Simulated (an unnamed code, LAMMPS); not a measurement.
# Glassy 62GeO2-38BaO (mol %) (76 atoms): cost and accuracy of settings

One fixed geometry of glassy 62GeO2-38BaO (mol %) (76 atoms) is solved on a ladder of settings. A setting counts as converged where the r.m.s. difference of forces stays under 1 % of the r.m.s. force.

Method: Kohn-Sham DFT, PBE, PAW (set soft_2), plane waves, in the unnamed code.

### Step 1. The starting structure

The cell holds 76 atoms: 18 Ge, 11 Ba and 47 O. Cell: a = 10.766 Å, b = 10.766 Å, c = 10.766 Å, α = 90.0°, β = 90.0°, γ = 90.0°. 76 atoms (18 Ge, 11 Ba, 47 O) placed at random at 4.59 g/cm³, melted at 4000 K for 10 ps at fixed volume with the Morse and Coulomb pair potential with partial charges (Pedone, Malavasi, Menziani, Cormack and Segre, J. Phys. Chem. B 110, 11780 (2006)). Quenched from 4000 K to 300 K at 20 K/ps and fixed volume, held 10 ps at zero pressure, then minimised at fixed cell.

Limits known from the start: The quench rate of 20 K/ps is orders of magnitude faster than experiment, which tends to freeze in extra defects. The network of bonds at the start is that of the classical potential that made the cell, and needn't be the one that DFT or experiment would give. Only the Γ point is sampled in the main run, in a cell whose shortest periodic width is 11 Å. No spin–orbit coupling is included, so levels derived from the heavy atoms are approximate.

### Step 2. Making the structure

A classical potential makes the cell.

This step: classical MD, Morse and Coulomb pair potential with partial charges (Pedone, Malavasi, Menziani, Cormack and Segre, J. Phys. Chem. B 110, 11780 (2006)) (LAMMPS 22 Jul 2025 - Update 4).

Contents of in.lmp:

```
# melt-quench of Ge18Ba11O47
units metal
atom_style charge
boundary p p p
region box block 0 10.8869 0 10.8869 0 10.8869
create_box 3 box
mass 1 72.6300   # Ge
mass 2 137.3270   # Ba
mass 3 15.9990   # O
create_atoms 1 random 18 602735 NULL overlap 1.5 maxtry 2000
create_atoms 2 random 11 602742 NULL overlap 1.5 maxtry 2000
create_atoms 3 random 47 602749 NULL overlap 1.5 maxtry 2000
pair_style hybrid/overlay pedone 5.5 coul/long 8.0
pair_coeff * * coul/long
pair_coeff 1 3 pedone 0.158118 2.294230 2.261313 5   # Ge-O
pair_coeff 2 3 pedone 0.065011 1.547596 3.393410 5   # Ba-O
pair_coeff 3 3 pedone 0.042395 1.379316 3.618701 22   # O-O
set type 1 charge 2.4
set type 2 charge 1.2
set type 3 charge -1.2
kspace_style pppm 1.0e-4
neigh_modify delay 0 every 1 check yes
thermo_style custom step time temp pe press density
thermo_modify norm yes
timestep 0.002
thermo 100
min_style cg
minimize 1e-4 1e-4 200 2000
reset_timestep 0
velocity all create 4000 602736 mom yes dist gaussian
fix lim all nve/limit 0.05
fix lan all langevin 4000 4000 0.2 602737 zero yes
thermo 500
run 1000 post no
# [... 10 lines left out ...]
thermo 1666
fix md all npt temp 300 300 0.2 iso 0 0 2
run 5000 post no
unfix md
thermo 100
min_style cg
minimize 0 1e-3 2000 20000
write_dump all custom glass.dump id type xs ys zs modify sort id
```

Run with:

```bash
> lmp -in in.lmp -log none -nocite
```

Numbers of over 12 decimals in the logs are rounded to 6 here.

The log of the run:

```text
LAMMPS (22 Jul 2025 - Update 4)
Created orthogonal box = (0 0 0) to (10.8869 10.8869 10.8869)
Created 18 atoms
Created 11 atoms
Created 47 atoms
PPPM initialization ...
  G vector (1/distance) = 0.38254154
  grid = 12 12 12
  estimated relative force accuracy = 5.1170246e-05
   Step          Time           Temp          PotEng         Press         Density
         0   0              0             -4.447761       471128.34      4.5940021
        87   0.174          0             -13.526457     -13068.082      4.5940021
87 steps with 76 atoms
Minimization stats:
  Stopping criterion = energy tolerance
  Energy initial, next-to-last, final =
     -4.44776099466656  -13.5252940140001  -13.5264568073384
  Force two-norm initial, final = 222.92977 2.0834252
  Iterations, force evaluations = 87 123
   Step          Time           Temp          PotEng         Press         Density
[... 12 lines left out ...]
[... 1 line left out ...]
5000 steps with 76 atoms
   Step          Time           Temp          PotEng         Press         Density
[... 12 lines left out ...]
92500 steps with 76 atoms
   Step          Time           Temp          PotEng         Press         Density
[... 3 lines left out ...]
    103292   206.584        373.56184     -13.635297      5989.2447      4.7523175
    103500   207            305.03266     -13.633528      14966.722      4.7502228
5000 steps with 76 atoms
   Step          Time           Temp          PotEng         Press         Density
    103500   207            305.03266     -13.633528      14967.302      4.7502228
    103522   207.044        305.03266     -13.671674      3328.9745      4.7502228
22 steps with 76 atoms
Minimization stats:
  Stopping criterion = linesearch alpha is zero
  Energy initial, next-to-last, final =
     -13.6335276077278  -13.6716744178659  -13.6716744178659
  Force two-norm initial, final = 10.670298 0.30865413
  Iterations, force evaluations = 22 77
```

### Step 3. Plane-wave single point

This run is the reference for what follows, at a cutoff of 420 eV.

Contents of input.yaml:

```yaml
crystal:
  lattice:
    - [10.76622, 0.0, 0.0]
    - [0.0, 10.76622, 0.0]
    - [0.0, 0.0, 10.76622]
  atoms:
    - { symbol: Ge, position: [0.90874, 0.78736, 0.22298] }
    - { symbol: Ge, position: [0.35174, 0.37813, 0.19484] }
    - { symbol: Ge, position: [0.05161, 0.08889, 0.45918] }
    - { symbol: Ge, position: [0.04998, 0.00621, 0.04456] }
    - { symbol: Ge, position: [0.70623, 0.75195, 0.98679] }
    - { symbol: Ge, position: [0.53451, 0.01908, 0.96221] }
    - { symbol: Ge, position: [0.77539, 0.15899, 0.09555] }
    - { symbol: Ge, position: [0.29785, 0.91317, 0.48332] }
    - { symbol: Ge, position: [0.73929, 0.28577, 0.58072] }
    - { symbol: Ge, position: [0.32323, 0.06988, 0.19412] }
    - { symbol: Ge, position: [0.68541, 0.56568, 0.50368] }
    - { symbol: Ge, position: [0.95534, 0.38713, 0.71076] }
    - { symbol: Ge, position: [0.21503, 0.78396, 0.7729] }
    - { symbol: Ge, position: [0.7977, 0.05574, 0.37558] }
    - { symbol: Ge, position: [0.24885, 0.50059, 0.64339] }
    - { symbol: Ge, position: [0.39579, 0.61109, 0.39234] }
    - { symbol: Ge, position: [0.58089, 0.02053, 0.59984] }
    - { symbol: Ge, position: [0.94768, 0.65973, 0.86] }
    - { symbol: Ba, position: [0.52496, 0.71012, 0.73919] }
    - { symbol: Ba, position: [0.02003, 0.3741, 0.02929] }
    - { symbol: Ba, position: [0.4078, 0.26377, 0.49013] }
    - { symbol: Ba, position: [0.56125, 0.34386, 0.84848] }
    - { symbol: Ba, position: [0.02095, 0.44347, 0.36778] }
    - { symbol: Ba, position: [0.96043, 0.77372, 0.53867] }
    - { symbol: Ba, position: [0.23355, 0.13765, 0.7558] }
    - { symbol: Ba, position: [0.85423, 0.03624, 0.78992] }
    - { symbol: Ba, position: [0.57229, 0.85888, 0.27529] }
    - { symbol: Ba, position: [0.21363, 0.7047, 0.11996] }
    - { symbol: Ba, position: [0.641, 0.49823, 0.17012] }
    - { symbol: O, position: [0.278, 0.63906, 0.71929] }
    - { symbol: O, position: [0.09421, 0.47005, 0.64894] }
    - { symbol: O, position: [0.77566, 0.74883, 0.1342] }
    - { symbol: O, position: [0.33535, 0.76156, 0.44579] }
    - { symbol: O, position: [0.75825, 0.20526, 0.44081] }
    - { symbol: O, position: [0.1823, 0.05583, 0.11985] }
    - { symbol: O, position: [0.42936, 0.99747, 0.5499] }
    - { symbol: O, position: [0.34287, 0.38838, 0.69975] }
    - { symbol: O, position: [0.29848, 0.80729, 0.90193] }
    - { symbol: O, position: [0.06036, 0.73608, 0.77525] }
    - { symbol: O, position: [0.60512, 0.87422, 0.98478] }
    - { symbol: O, position: [0.53872, 0.62571, 0.47196] }
    - { symbol: O, position: [0.43629, 0.37967, 0.06446] }
    - { symbol: O, position: [0.34323, 0.98148, 0.32423] }
    - { symbol: O, position: [0.66988, 0.98656, 0.46877] }
    - { symbol: O, position: [0.66698, 0.11432, 0.98504] }
    - { symbol: O, position: [0.00994, 0.62271, 0.99951] }
    - { symbol: O, position: [0.42281, 0.66636, 0.24176] }
    - { symbol: O, position: [0.63025, 0.93349, 0.71831] }
    - { symbol: O, position: [0.76692, 0.56665, 0.37072] }
    - { symbol: O, position: [0.24211, 0.8804, 0.64894] }
    - { symbol: O, position: [0.79547, 0.28624, 0.73782] }
    - { symbol: O, position: [0.20704, 0.43786, 0.18631] }
    - { symbol: O, position: [0.92006, 0.10369, 0.04586] }
    - { symbol: O, position: [0.6351, 0.6183, 0.94971] }
    - { symbol: O, position: [0.83023, 0.76547, 0.88811] }
    - { symbol: O, position: [0.64798, 0.41975, 0.56016] }
    - { symbol: O, position: [0.28828, 0.52775, 0.48958] }
    - { symbol: O, position: [0.61097, 0.1762, 0.62253] }
    - { symbol: O, position: [0.14313, 0.95866, 0.44697] }
    - { symbol: O, position: [0.95994, 0.11649, 0.33252] }
    - { symbol: O, position: [0.45287, 0.08564, 0.8483] }
    - { symbol: O, position: [0.78896, 0.31315, 0.10804] }
    - { symbol: O, position: [0.0093, 0.69227, 0.29598] }
    - { symbol: O, position: [0.9308, 0.04447, 0.5537] }
    - { symbol: O, position: [0.15287, 0.19941, 0.50373] }
    - { symbol: O, position: [0.85046, 0.89262, 0.33214] }
    - { symbol: O, position: [0.99778, 0.87737, 0.12232] }
    - { symbol: O, position: [0.03711, 0.28295, 0.79991] }
    - { symbol: O, position: [0.9109, 0.51615, 0.80128] }
    - { symbol: O, position: [0.08139, 0.98093, 0.89321] }
    - { symbol: O, position: [0.43199, 0.44505, 0.31703] }
    - { symbol: O, position: [0.44283, 0.03166, 0.09602] }
    - { symbol: O, position: [0.88915, 0.37144, 0.56234] }
    - { symbol: O, position: [0.72868, 0.07892, 0.22514] }
    - { symbol: O, position: [0.7509, 0.65681, 0.61162] }
    - { symbol: O, position: [0.33778, 0.22245, 0.23739] }
kpoints:
  mp_grid: { grid: [1, 1, 1] }
hamiltonian:
  xc: pbe
scf:
  occupations: { method: gaussian, width: 0.025 }
output:
  forces: true
  stress: true
  populations: true
  dos:
    method: { smearing: { sigma: 0.1 } }
    de: 0.1
    projected: { site_lists: { Ba: [Ba], Ge: [Ge], O: [O] } }
  eigenvalues: true
  write_density: true
  write_potential: true
  volumetric_format: npy
```

Run with:

```bash
> dft run input.yaml --threads 4 --pin off --max-ram 8192MiB --backend cpu --events-out ev --progress --plain --runs-dir out
```

The log of the run:

```text
Engine: dft, x86_64-unknown-linux-gnu
Pseudopotentials: kind: paw
Pseudopotential: Ge, paw, valence charge 14, recommended cutoff 420 eV (normal), Ge.paw
Pseudopotential: Ba, paw, valence charge 10, recommended cutoff 420 eV (normal), Ba.paw
Pseudopotential: O, paw, valence charge 6, recommended cutoff 420 eV (normal), O.paw
[... 5 lines on functional and potentials left out ...]
Crystal: 76 atoms, lattice volume = 1247.929 Å³
Basis set: ecut = 420 eV, 24303 PW (Γ), exchange–correlation on 144×144×144 points (8 copies of the dense FFT grid, shifted against one another)
Bands: 398, of which v1, the nominal top of the filled ones, is band 322 counted from 1 (321 counted from 0)
Symmetry: 1 space group operations
Space group: P1 (ITA 1), of the structure as read, at distance tolerance 1.1e-4 Å
k-points: 1
[... 7 lines on functional and potentials left out ...]
Initial density: superposition of atomic densities (neutral atoms: chi_scale 0, normalization atom), corrected by the library's trained network
Initial wavefunctions: pseudopotential atomic-orbital guess
Functional: x = pbe(κ = 0.804, μ = 0.219515), c = pbe(β = 0.066725)
SCF iter   1: F=—  HF=-169453.919717 eV  |F-HF|=—  |Δ(HF+E_count)|=         —  Δρ=2.37e-3  dr2=6.99e-2  ethr=1.77e-3  ⟨swp⟩=6.0  Hψ=1703  notcnv=0  defer=50
preconditioner: auto → Resta (q_TF=auto, 2.443 Å⁻¹)  ε∞=3.0  [insulator: Δε(μ)=2.267 eV  Ē_g=18.698 eV  σ=0.025 eV  W_gap=1.00  n_scr=304 (ndim 8)  ℏωp=26.7 eV  f_vac=0.134  D(μ)=0.00/eV (n_scr^D=0)  ε∞_Penn≈3.0]
SCF iter   2: F=—  HF=-169453.921291 eV  |F-HF|=—  |Δ(HF+E_count)|=   1.57e-3  Δρ=1.25e-3  dr2=1.32e-2  ethr=1.09e-5  ⟨swp⟩=3.0  Hψ=651  notcnv=0  defer=71
SCF iter   3: F=—  HF=-169453.924397 eV  |F-HF|=—  |Δ(HF+E_count)|=   3.11e-3  Δρ=5.53e-4  dr2=3.73e-3  ethr=2.05e-6  ⟨swp⟩=2.0  Hψ=525  notcnv=0  defer=71
SCF iter   4: F=—  HF=-169453.926052 eV  |F-HF|=—  |Δ(HF+E_count)|=   1.66e-3  Δρ=1.81e-4  dr2=4.14e-4  ethr=5.80e-7  ⟨swp⟩=2.0  Hψ=514  notcnv=0  defer=71
SCF iter   5: F=—  HF=-169453.926136 eV  |F-HF|=—  |Δ(HF+E_count)|=   8.41e-5  Δρ=8.59e-5  dr2=9.75e-5  ethr=6.42e-8  ⟨swp⟩=2.0  Hψ=543  notcnv=0  defer=71
SCF iter   6: F=—  HF=-169453.927575 eV  |F-HF|=—  |Δ(HF+E_count)|=   1.44e-3  Δρ=2.72e-5  dr2=1.14e-5  ethr=1.51e-8  ⟨swp⟩=2.0  Hψ=575  notcnv=0  defer=71
SCF iter   7: F=—  HF=-169453.927584 eV  |F-HF|=—  |Δ(HF+E_count)|=   8.72e-6  Δρ=1.56e-5  dr2=2.91e-6  ethr=1.78e-9  ⟨swp⟩=2.0  Hψ=618  notcnv=0  defer=71
SCF iter   8: F=—  HF=-169453.927585 eV  |F-HF|=—  |Δ(HF+E_count)|=   1.13e-6  Δρ=5.16e-6  dr2=3.62e-7  ethr=4.52e-10  ⟨swp⟩=2.0  Hψ=537  notcnv=0  defer=71
SCF iter   9: F=-169453.927586 eV  HF=-169453.927586 eV  |F-HF|=1.56e-8  |Δ(HF+E_count)|=   3.48e-7  Δρ=2.39e-6  dr2=7.35e-8  ethr=1.55e-11  ⟨swp⟩=17.0  Hψ=3551  notcnv=0
SCF 1 converged in 9 iterations: F = -169453.927586 eV  dr2 = 7.35e-8
  greatest PAW one-centre occupation: 0.999 electrons in one spin orbital (limit 2), on the Ge atom at site 8 (counted from 0), in its partial waves of l = 2
SCF converged after 9 iterations
Free energy (F): -169453.927586 eV
Harris-Foulkes:  -169453.927586 eV  (|F-HF|=1.56e-8)
Internal energy: -169453.927586 eV  (E = F + TS)
E sigma→0 (E₀):  -169453.927586 eV
Fermi energy:    7.397980 eV
--- Per-component energies (eV) ---
  E_band       = -4159.537009
  E_kinetic    = 12163.523868
  E_local      = -84487.715621  (includes V_loc(G=0)·N_el)
  E_nonlocal   = 10570.078024
  E_hartree    = 36298.323703
  E_xc         = -6679.990905
  E_vxc        = -7088.622995  (∫ρ·V_xc dr)
  E_paw        = -101405.886125  (= ΣΔE_a)
  E_vpaw       = -7913.577891  (= ΣTr[D̂ρ^β])
  E_aug_tail   = 0.122644  (compensation charges beyond the density's cutoff)
  E_ewald      = -35912.383173
  E_smearing   = -0.000000  (= −TS)
  E_closure    = -0.000000  (closes the sum)
  Σ components = -169453.927586   (vs F -169453.927586, Δ=0.00e0)
--- Forces (eV/Å), atoms counted from 1 ---
  atom   1  Ge    -0.22903594     1.43311450    -0.24325555
  atom   2  Ge    -0.15582833     0.27156945    -0.64557355
  atom   3  Ge    -0.13743598     0.93162862     0.39188770
  atom   4  Ge    -0.19278923    -0.64791289     0.12145982
  atom   5  Ge     1.20489692    -0.51584028     0.32562722
  atom   6  Ge    -0.33672853     0.40361764    -0.06080371
  atom   7  Ge     0.18715783    -0.82969259     1.46400575
  atom   8  Ge    -0.43834411    -0.17204374     0.04715908
  atom   9  Ge     1.87665544    -0.51879203    -0.35520313
  atom  10  Ge    -0.67682823     0.32696797     0.10994018
  atom  11  Ge     0.98981383    -0.22420323    -0.33469373
  atom  12  Ge    -0.26402373    -0.67607607    -0.65559757
  atom  13  Ge     0.30321840    -0.73253820     0.26165895
  atom  14  Ge     1.96148516     1.09879763     1.23951588
[...]
atom  75  O      0.56862059     1.68677346     1.83591576
  atom  76  O      0.04328717    -0.50876878     1.63873138
  max |Σ_I F_I| component: 4.88e-5 eV/Å
--- Stress (GPa, compression-positive) ---
        5.163601      -0.604734      -0.223757
       -0.604734       6.526768      -0.271676
       -0.223757      -0.271676       7.819266
  P = ⅓ Tr σ = 6.5032 GPa (65.032 kbar)
--- Band table (eV) ---
  k-point 0: bands = ["-20.3589", "-20.1781", "-19.9948", "-19.9282", [... 382 levels ...], "13.5520", "13.5854", "13.6013", "13.6289", "13.6789", "13.7324", "13.7777", "13.7918", "13.8878", "13.9466", "14.0758", "14.1400"]
--- Löwdin populations: 76 sites ---
  site symbol       q [e]
     0     Ge     12.4928
     1     Ge     12.5429
     2     Ge     12.5210
[...]
75      O      6.8329
  spilling = 0.008078 (of n_electrons = 644.000000)
```

Run time: 9.2 s. Hardware: 4 threads of Intel Xeon 6975P-C (Granite Rapids), shared host; peak memory 1.7 GiB; 34 s of CPU time.

The column dr2 measures how far the density is from self-consistency, as an energy; F and HF (Harris–Foulkes) agree once it is small.

Read from the output:

| Quantity | Value |
| --- | --- |
| free energy | -169453.9276 eV |
| free energy per atom | -2229.6569 eV/atom |
| SCF cycles | 9 |
| pressure | 6.503 GPa |
| r.m.s. force component | 1.056 eV/Å |
| longest force | 3.19 eV/Å |
| Fermi energy | 7.398 eV |
| gap (highest filled to lowest empty level) | 2.249 eV |
| spilling of the projection | 0.008078 |

The r.m.s. force component of 1.1 eV/Å and the pressure of 6.5 GPa set the scale for the differences below.

### Step 4. K-mesh 2×2×2

Large cells are often run on few k-points; this run checks whether the reference had enough.

input.yaml, the sections that differ from step 3:

```yaml
kpoints:
  mp_grid: { grid: [2, 2, 2] }
output:
  forces: true
  stress: true
  populations: true
  dos:
    method: { smearing: { sigma: 0.15 } }
    de: 0.1
    projected: { site_lists: { Ba: [Ba], Ge: [Ge], O: [O] } }
  eigenvalues: true
# crystal, hamiltonian, scf: as in step 3
```

The log of the run:

```text
[...]
Crystal: 76 atoms, lattice volume = 1247.929 Å³
Basis set: ecut = 420 eV, 24303 PW (Γ), exchange–correlation on 144×144×144 points (8 copies of the dense FFT grid, shifted against one another)
Bands: 398, of which v1, the nominal top of the filled ones, is band 322 counted from 1 (321 counted from 0)
Symmetry: 1 space group operations
[...]
k-points: 8
[...]
SCF iter   1: F=—  HF=-169454.111735 eV  |F-HF|=—  |Δ(HF+E_count)|=         —  Δρ=2.30e-3  dr2=6.70e-2  ethr=1.77e-3  ⟨swp⟩=6.0  Hψ=13621  notcnv=0  defer=408
[...]
SCF iter   8: F=—  HF=-169454.121469 eV  |F-HF|=—  |Δ(HF+E_count)|=   1.10e-6  Δρ=5.43e-6  dr2=3.88e-7  ethr=4.55e-10  ⟨swp⟩=2.0  Hψ=4328  notcnv=0  defer=554
SCF iter   9: F=-169454.121470 eV  HF=-169454.121470 eV  |F-HF|=6.34e-9  |Δ(HF+E_count)|=   3.73e-7  Δρ=2.48e-6  dr2=7.74e-8  ethr=1.55e-11  ⟨swp⟩=13.6  Hψ=18474  notcnv=0
SCF 1 converged in 9 iterations: F = -169454.121470 eV  dr2 = 7.74e-8
[...]
SCF converged after 9 iterations
Free energy (F): -169454.121470 eV
[...]
Internal energy: -169454.121470 eV  (E = F + TS)
E sigma→0 (E₀):  -169454.121470 eV
Fermi energy:    7.398397 eV
[...]
Σ components = -169454.121470   (vs F -169454.121470, Δ=0.00e0)
--- Forces (eV/Å), atoms counted from 1 ---
  atom   1  Ge    -0.22994581     1.42677027    -0.25466300
  atom   2  Ge    -0.15655458     0.27334301    -0.64163481
  atom   3  Ge    -0.12550188     0.93058281     0.38657528
  atom   4  Ge    -0.19468894    -0.64768802     0.12413167
[...]
atom  76  O      0.04384011    -0.50809342     1.64421021
  max |Σ_I F_I| component: 4.97e-5 eV/Å
--- Stress (GPa, compression-positive) ---
        5.185703      -0.608600      -0.225523
       -0.608600       6.533052      -0.277979
       -0.225523      -0.277979       7.820107
  P = ⅓ Tr σ = 6.5130 GPa (65.130 kbar)
--- Band table (eV; the first three rows and the last of 8) ---
[...]
--- Löwdin populations: 76 sites ---
  site symbol       q [e]
     0     Ge     12.4920
     1     Ge     12.5414
     2     Ge     12.5198
[...]
75      O      6.8321
  spilling = 0.008066 (of n_electrons = 644.000000)
```

The job ended after 75 s (4 threads; peak memory 6.3 GiB).

The program notes that it cut back its work space to fit the memory limit.

Forces differ from the reference by 7.8 meV/Å r.m.s., 0.74 % of their size, within a tolerance of 1 %; the energy by -2.6 meV/atom. It took 75 s and 9 cycles; the reference's time can't be set against it, since the two runs asked for unlike analyses.

(Part 1 of 3 ends here.)

[Logs are printed without paths, hosts, clocks, repeated set-up lines and the standing remarks that a program may print on its own settings, such as how far it seeks lower states.]

[Hosts, paths, dates, database ids (printed as entryN), source tags and the programs' standing remarks are cut or masked in the printed files.]
